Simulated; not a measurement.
# Preparing As2Ir (P2_1/c) as a host crystal

Before any defect goes in: As2Ir (P2_1/c) at rest, and how it screens a charge.

Main program and level: unnamed code; plane-wave PAW DFT, PBEsol; relaxation of the host's cell and atoms; PAW set soft_1, in the first sound run; inputs show where later runs differ.

## (1) The structure

Symmetry: P2_1/c, No. 14, monoclinic system. The conventional cell has a = 6.094 Å, b = 6.098 Å, c = 6.194 Å, α = 90.00°, β = 112.83°, γ = 90.00°. As has 1 As at 2.47 Å and 3 Ir at 2.51 to 2.52 Å nearest. Nearest to As lie 3 Ir at 2.43 to 2.45 Å and 1 As at 2.47 Å. Nearest to Ir lie 6 As at 2.43 to 2.52 Å. Farther neighbours are not listed.

## (2) Host cell relaxation

Lattice and positions are set free, within the symmetry that the program keeps.

cell/input.yaml reads:

```yaml
crystal:
  lattice:
    - [6.0937203, 0.0, 0.0]
    - [0.0, 6.098131, 0.0]
    - [-2.4035763, 0.0, 5.7086378]
  atoms:
    - { symbol: As, position: [0.15441666, 0.87400115, 0.87411563] }
    - { symbol: As, position: [0.84558334, 0.37400115, 0.62588437] }
    - { symbol: As, position: [0.84558334, 0.12599885, 0.12588437] }
    - { symbol: As, position: [0.15441666, 0.62599885, 0.37411563] }
    - { symbol: As, position: [0.33827041, 0.37113815, 0.18387911] }
    - { symbol: As, position: [0.66172959, 0.87113815, 0.31612089] }
    - { symbol: As, position: [0.66172959, 0.62886185, 0.81612089] }
    - { symbol: As, position: [0.33827041, 0.12886185, 0.68387911] }
    - { symbol: Ir, position: [0.27221259, 0.49955255, 0.79151832] }
    - { symbol: Ir, position: [0.72778741, 0.99955255, 0.70848168] }
    - { symbol: Ir, position: [0.72778741, 0.50044745, 0.20848168] }
    - { symbol: Ir, position: [0.27221259, 0.00044745, 0.29151832] }
basis:
  ecutwfc: 420
  xc_grid: 2
hamiltonian:
  xc: pbesol
  pseudopotentials: { kind: paw, paw: { folder: soft_1 }, xc_functional: pbe }
kpoints:
  mp_grid: { grid: [5, 5, 5] }
scf:
  occupations: { method: fixed }
  max_iter: 100
relax:
  f_tol: 0.005
  max_steps: 60
  cell: {}
output:
  forces: true
  stress: true
checkpoint:
  write: "../cell.run"
  compress: false
  write_wavefunctions: false
  write_every: 100000
```

Run with:

```
$ dft run input.yaml --threads 8 --pin off --max-ram 15073MiB --backend cpu --events-out ev --progress --plain --runs-dir out
```

Numbers of over 12 decimals in the logs are rounded to 6 here.

Output:

```text
[... repeated set-up lines and file paths are left out, and long positions are rounded to six places ...]
Engine: dft, aarch64-unknown-linux-gnu
Pseudopotentials: kind: paw
Pseudopotential: As, paw, valence charge 15, recommended cutoff 420 eV (normal), soft_1/As.paw
Pseudopotential: Ir, paw, valence charge 17, recommended cutoff 420 eV (normal), soft_1/Ir.paw
Functional definition: PBEsol
  exchange = pbesol_x
  correlation = pbesol_c
Crystal: 12 atoms, lattice volume = 212.135 Å³
Basis set: ecut = 420 eV, 4141 PW (Γ), exchange–correlation on 90×90×90 points (8 copies of the dense FFT grid, shifted against one another)
Bands: 113, of which v1, the nominal top of the filled ones, is band 94 counted from 1 (93 counted from 0)
Symmetry: 4 space group operations
Space group: P21/c (ITA 14), of the structure as read, at distance tolerance 6.0e-5 Å
k-points: 39 of 125
Non-local potential: As, projectors of the file, l = 0: 2, l = 1: 2, l = 2: 3, l = 3: 1
Non-local potential: Ir, projectors of the file, l = 0: 3, l = 1: 2, l = 2: 2, l = 3: 1
PAW form: soft (Blöchl's): semilocal exchange-correlation on the pseudo side does not see the compensation charge
PAW frozen core: As, regenerated for the run's functional, and the local potential with it (the file was generated under x = pbe(κ = 0.804, μ = 0.219515), c = pbe(β = 0.066725))
PAW frozen core: Ir, regenerated for the run's functional, and the local potential with it (the file was generated under x = pbe(κ = 0.804, μ = 0.219515), c = pbe(β = 0.066725))
PAW one-centre angular grid: As, 590 points (default); XC on 64 Gauss nodes
PAW one-centre angular grid: Ir, 590 points (default); XC on 64 Gauss nodes
Initial density: superposition of atomic densities (chi_scale 0.1, normalization cell, long waves kept (reshape's long-wave potential 0.00 eV rms))
Initial wavefunctions: pseudopotential atomic-orbital guess
Functional: x = pbesol(κ = 0.804, μ = 0.123457), c = pbesol(β = 0.046)
SCF iter   1: F=—  HF=-85713.049449 eV  |F-HF|=—  |Δ(HF+E_count)|=         —  Δρ=4.39e-2  dr2=4.57e0  ethr=3.10e-3  ⟨swp⟩=4.7  Hψ=12178  notcnv=0  defer=637
preconditioner: auto → Resta (q_TF=auto, 2.674 Å⁻¹)  ε∞=6.8  [insulator: Δε(μ)=0.920 eV  Ē_g=9.253 eV  n_scr=70 (ndim 8)  ℏωp=22.2 eV  f_vac=0.000  ε∞_Penn≈6.8]
SCF iter   2: F=—  HF=-85712.209971 eV  |F-HF|=—  |Δ(HF+E_count)|=   8.39e-1  Δρ=2.68e-2  dr2=1.04e0  ethr=2.43e-3  ⟨swp⟩=2.0  Hψ=5039  notcnv=0  defer=627
SCF iter   3: F=—  HF=-85711.971264 eV  |F-HF|=—  |Δ(HF+E_count)|=   2.39e-1  Δρ=9.50e-3  dr2=3.48e-1  ethr=5.56e-4  ⟨swp⟩=2.2  Hψ=5668  notcnv=0  defer=642
SCF iter   4: F=—  HF=-85711.902684 eV  |F-HF|=—  |Δ(HF+E_count)|=   6.86e-2  Δρ=2.16e-3  dr2=8.49e-3  ethr=1.85e-4  ⟨swp⟩=2.0  Hψ=5370  notcnv=0  defer=660
SCF iter   5: F=—  HF=-85711.903397 eV  |F-HF|=—  |Δ(HF+E_count)|=   7.13e-4  Δρ=6.52e-4  dr2=9.33e-4  ethr=4.52e-6  ⟨swp⟩=2.0  Hψ=7054  notcnv=0  defer=663
SCF iter   6: F=—  HF=-85711.902699 eV  |F-HF|=—  |Δ(HF+E_count)|=   6.97e-4  Δρ=2.24e-4  dr2=9.95e-5  ethr=4.96e-7  ⟨swp⟩=2.1  Hψ=6728  notcnv=0  defer=663
SCF iter   7: F=—  HF=-85711.902599 eV  |F-HF|=—  |Δ(HF+E_count)|=   1.00e-4  Δρ=6.68e-5  dr2=8.05e-6  ethr=5.29e-8  ⟨swp⟩=2.0  Hψ=7448  notcnv=0  defer=528
SCF iter   8: F=—  HF=-85711.902595 eV  |F-HF|=—  |Δ(HF+E_count)|=   4.15e-6  Δρ=1.05e-5  dr2=2.53e-7  ethr=4.28e-9  ⟨swp⟩=2.0  Hψ=7142  notcnv=0  defer=532
SCF iter   9: F=-85711.902595 eV  HF=-85711.902595 eV  |F-HF|=5.39e-8  |Δ(HF+E_count)|=   7.52e-8  Δρ=3.16e-6  dr2=2.97e-8  ethr=5.32e-11  ⟨swp⟩=4.0  Hψ=15480  notcnv=0
SCF 1 converged in 9 iterations: F = -85711.902595 eV  dr2 = 2.97e-8
  greatest PAW one-centre occupation: 1.000 electrons in one spin orbital (limit 2), on the Ir atom at site 11 (counted from 0), in its partial waves of l = 0
relax step   1: F+E_penalty+E_count = -85711.90259489 eV  Δ(F+E_penalty+E_count) = +0.000e0 eV  max|allowed force component| = 1.174e-1 eV/Å  Δτ_max = 0.0000 Å  P = -2.452 GPa  Ω = 212.135 Å³  (9 SCF iters, dr2 threshold 1.00e-7 eV, accepted)
[... the SCF cycles and remarks between the steps are left out from here to the last step ...]
relax step   2: F+E_penalty+E_count = -85711.87638184 eV  Δ(F+E_penalty+E_count) = +2.621e-2 eV  max|allowed force component| = 3.217e-1 eV/Å  Δτ_max = 0.0384 Å  P = +2.455 GPa  Ω = 205.531 Å³  energy of the carried Pulay correction = +2.120e-3 eV  (7 SCF iters, dr2 threshold 1.20e-6 eV, rejected (line search))
relax step   3: F+E_penalty+E_count = -85711.93809668 eV  Δ(F+E_penalty+E_count) = -3.550e-2 eV  max|allowed force component| = 1.782e-2 eV/Å  Δτ_max = 0.0131 Å  P = -0.166 GPa  Ω = 209.026 Å³  energy of the carried Pulay correction = +9.896e-4 eV  (10 SCF iters, accepted)
relax step   4: F+E_penalty+E_count = -85711.93838030 eV  Δ(F+E_penalty+E_count) = -2.836e-4 eV  max|allowed force component| = 4.466e-3 eV/Å  Δτ_max = 0.0013 Å  P = +0.010 GPa  Ω = 208.802 Å³  energy of the carried Pulay correction = +1.061e-3 eV  (4 SCF iters, dr2 threshold 9.99e-8 eV, accepted)
Initial wavefunctions: pseudopotential atomic-orbital guess (no wavefunctions were taken with the density)
iter 1 solved again at ethr=7.23e-8 eV; its pass at ethr=3.10e-3 eV (dr2=1.36e-4 eV) is discarded
SCF iter   1: F=—  HF=-85711.937491 eV  |F-HF|=—  |Δ(HF+E_count)|=         —  Δρ=2.80e-5  dr2=3.07e-7  ethr=7.23e-8  ⟨swp⟩=3.1  Hψ=24435  notcnv=0  defer=663
SCF iter   2: F=—  HF=-85711.937353 eV  |F-HF|=—  |Δ(HF+E_count)|=   1.38e-4  Δρ=1.52e-5  dr2=1.11e-7  ethr=1.63e-10  ⟨swp⟩=2.0  Hψ=7161  notcnv=0  defer=556
SCF iter   3: F=—  HF=-85711.937353 eV  |F-HF|=—  |Δ(HF+E_count)|=   5.42e-8  Δρ=3.80e-6  dr2=1.60e-8  ethr=5.88e-11  ⟨swp⟩=2.0  Hψ=7540  notcnv=0  defer=557
SCF iter   4: F=—  HF=-85711.937353 eV  |F-HF|=—  |Δ(HF+E_count)|=   2.10e-9  Δρ=8.60e-7  dr2=1.66e-9  ethr=8.51e-12  ⟨swp⟩=2.0  Hψ=6932  notcnv=0  defer=557
SCF iter   5: F=—  HF=-85711.937353 eV  |F-HF|=—  |Δ(HF+E_count)|=  1.46e-11  Δρ=3.25e-7  dr2=1.75e-10  ethr=1.00e-12  ⟨swp⟩=2.0  Hψ=4931  notcnv=0  defer=557
SCF iter   6: F=-85711.937353 eV  HF=-85711.937353 eV  |F-HF|=0.00e0  |Δ(HF+E_count)|=  5.82e-11  Δρ=8.85e-8  dr2=2.17e-11  ethr=1.00e-12  ⟨swp⟩=4.0  Hψ=15553  notcnv=0
SCF 5 converged in 6 iterations: F = -85711.937353 eV  dr2 = 2.17e-11
relax step   5: F+E_penalty+E_count = -85711.93735277 eV  Δ(F+E_penalty+E_count) = +1.028e-3 eV  max|allowed force component| = 4.495e-3 eV/Å  Δτ_max = 0.0000 Å  P = +0.009 GPa  Ω = 208.802 Å³  stress off target by 4.64e-2 GPa  SCF on the basis re-selected at this cell (its energy is not comparable with the rows above)  (6 SCF iters)
basis re-selected at this cell: Δ(F+E_penalty+E_count) = +1.028e-3 eV, ΔP = -0.002 GPa vs the last step (what re-selecting the basis moved, of the pressure what is left beyond the Pulay correction that the steps carried, after the strain that the cell walked [...]
SCF converged after 6 iterations
Free energy (F): -85711.937353 eV
Harris-Foulkes:  -85711.937353 eV  (|F-HF|=0.00e0)
Internal energy: -85711.937353 eV  (E = F + TS)
E sigma→0 (E₀):  -85711.937353 eV
Fermi energy:    14.662752 eV
--- Per-component energies (eV) ---
  E_band       = -2352.933685
  E_kinetic    = 2952.423800
  E_local      = -20118.383281  (includes V_loc(G=0)·N_el)
  E_nonlocal   = -2356.625726
  E_hartree    = 10422.602259
  E_xc         = -1482.149245
  E_vxc        = -1623.859151  (∫ρ·V_xc dr)
  E_paw        = -52297.620243  (= ΣΔE_a)
  E_vpaw       = -2051.694670  (= ΣTr[D̂ρ^β])
  E_aug_tail   = 0.001337  (compensation charges beyond the density's cutoff)
  E_ewald      = -22840.979088
  E_core_change = 8.792834  (= ΣΔE_core)
  E_smearing   = -0.000000  (= −TS)
  E_closure    = -0.000000  (closes the sum)
  Σ components = -85711.937353   (vs F -85711.937353, Δ=0.00e0)
--- Forces (eV/Å), atoms counted from 1 ---
  atom   1  As    -0.00194195    -0.00305240    -0.00150781
  atom   2  As     0.00194195    -0.00305240     0.00150781
  atom   3  As     0.00194195     0.00305240     0.00150781
  atom   4  As    -0.00194195     0.00305240    -0.00150781
  atom   5  As     0.00314242    -0.00265958     0.00166594
  atom   6  As    -0.00314242    -0.00265958    -0.00166594
  atom   7  As    -0.00314242     0.00265958    -0.00166594
  atom   8  As     0.00314242     0.00265958     0.00166594
  atom   9  Ir    -0.00312155     0.00449549    -0.00113075
  atom  10  Ir     0.00312155     0.00449549     0.00113075
  atom  11  Ir     0.00312155    -0.00449549     0.00113075
  atom  12  Ir    -0.00312155    -0.00449549    -0.00113075
  max |Σ_I F_I| component: 4.34e-19 eV/Å
--- Stress (GPa, compression-positive) ---
        0.009088       0.000000      -0.002792
        0.000000      -0.029320       0.000000
       -0.002792       0.000000       0.046222
  P = ⅓ Tr σ = 0.0087 GPa (0.087 kbar)
--- Relaxed structure (4 steps of the walk, 3 accepted, 1 SCFs on fresh bases) ---
  F+E_penalty+E_count = -85711.93735277 eV   max|allowed force component| = 4.495e-3 eV/Å   (the final SCF, on the basis selected at the relaxed cell)
  cell:  # Å, volume = 208.8025 Å³
    - [6.058064, 6.350502811441048e-18, -0.019620]
    - [6.3550993733722575e-18, 6.076572, 6.966959364057109e-18]
    - [-2.407892, 4.017113003760981e-18, 5.679889]
  atoms:
    - { symbol: As, position: [0.154287, 0.872681, 0.875923] }
    - { symbol: As, position: [0.845713, 0.372681, 0.624077] }
    - { symbol: As, position: [0.845713, 0.127319, 0.124077] }
    - { symbol: As, position: [0.154287, 0.627319, 0.375923] }
    - { symbol: As, position: [0.338245, 0.370174, 0.185810] }
    - { symbol: As, position: [0.661755, 0.870174, 0.314190] }
    - { symbol: As, position: [0.661755, 0.629826, 0.814190] }
    - { symbol: As, position: [0.338245, 0.129826, 0.685810] }
    - { symbol: Ir, position: [0.272689, 0.500128, 0.793191] }
    - { symbol: Ir, position: [0.727311, 1.000128, 0.706809] }
    - { symbol: Ir, position: [0.727311, 0.499872, 0.206809] }
    - { symbol: Ir, position: [0.272689, -0.000128, 0.293191] }
```

Elapsed: 35 s, on 8 threads of Arm Neoverse V2, shared host; peak memory 1.6 GiB; 4.6 min of CPU time.

The steps of the relaxation:

```
step  energy less that of the first step (eV)  largest force component (eV/Å)  pressure (GPa)  volume (Å³)
   1                                   0.0000                          0.1174           -2.45       212.13
   2                                   0.0262                          0.3217            2.46       205.53
   3                                  -0.0355                          0.0178           -0.17       209.03
   4                                  -0.0358                          0.0045            0.01       208.80
  5*                                  -0.0348                          0.0045            0.01       208.80
```

Relaxation steps marked * repeat the geometry before them on a plane-wave basis chosen anew for their cell, so energy and pressure can jump there. Relaxation step 2 was tried and not accepted.

Forces are held to the 4 operations that the run works with; a distortion that breaks them can't arise in this run.

```
     cell as run  before   after  change
           a (Å)   6.094   6.058  -0.6 %
           b (Å)   6.098   6.077  -0.4 %
           c (Å)   6.194   6.169  -0.4 %
           β (°)  112.83  113.16  +0.3 %
volume (Å³/atom)   17.68   17.40  -1.6 %
```

The atoms that moved most (Å, as changes of fractional coordinates times the final cell):

```
atom      dx      dy      dz  length
 As3   0.005   0.008  -0.010   0.014
 As2   0.005  -0.008  -0.010   0.014
 As4  -0.005   0.008   0.010   0.014
 As1  -0.005  -0.008   0.010   0.014
 As8  -0.005   0.006   0.011   0.013
 As6   0.005  -0.006  -0.011   0.013
 As7   0.005   0.006  -0.011   0.013
 As5  -0.005  -0.006   0.011   0.013
```

Numbers from this step:

```
pressure : 0.008663 GPa
```

The relaxation ends with a largest force component of 0.0045 eV/Å and a pressure of 0.01 GPa.

[end of part 1 of 3]

[Logs are printed without paths, hosts, clocks, repeated set-up lines and the standing remarks that a program may print on its own settings, such as how far it seeks lower states.]

[Hosts, paths, dates, database ids (printed as entryN), source tags and the programs' standing remarks are cut or masked in the printed files.]

[Runs of the host that timed out are not shown.]

[For some hosts the program warned that the k-mesh of the response run may be too coarse for force constants and the static dielectric constant; such warnings are not always shown.]

[The program warned that the k-mesh of a response run behind this text may be too coarse: force constants, and the static dielectric constant and all else formed from them, are not shown converged.]
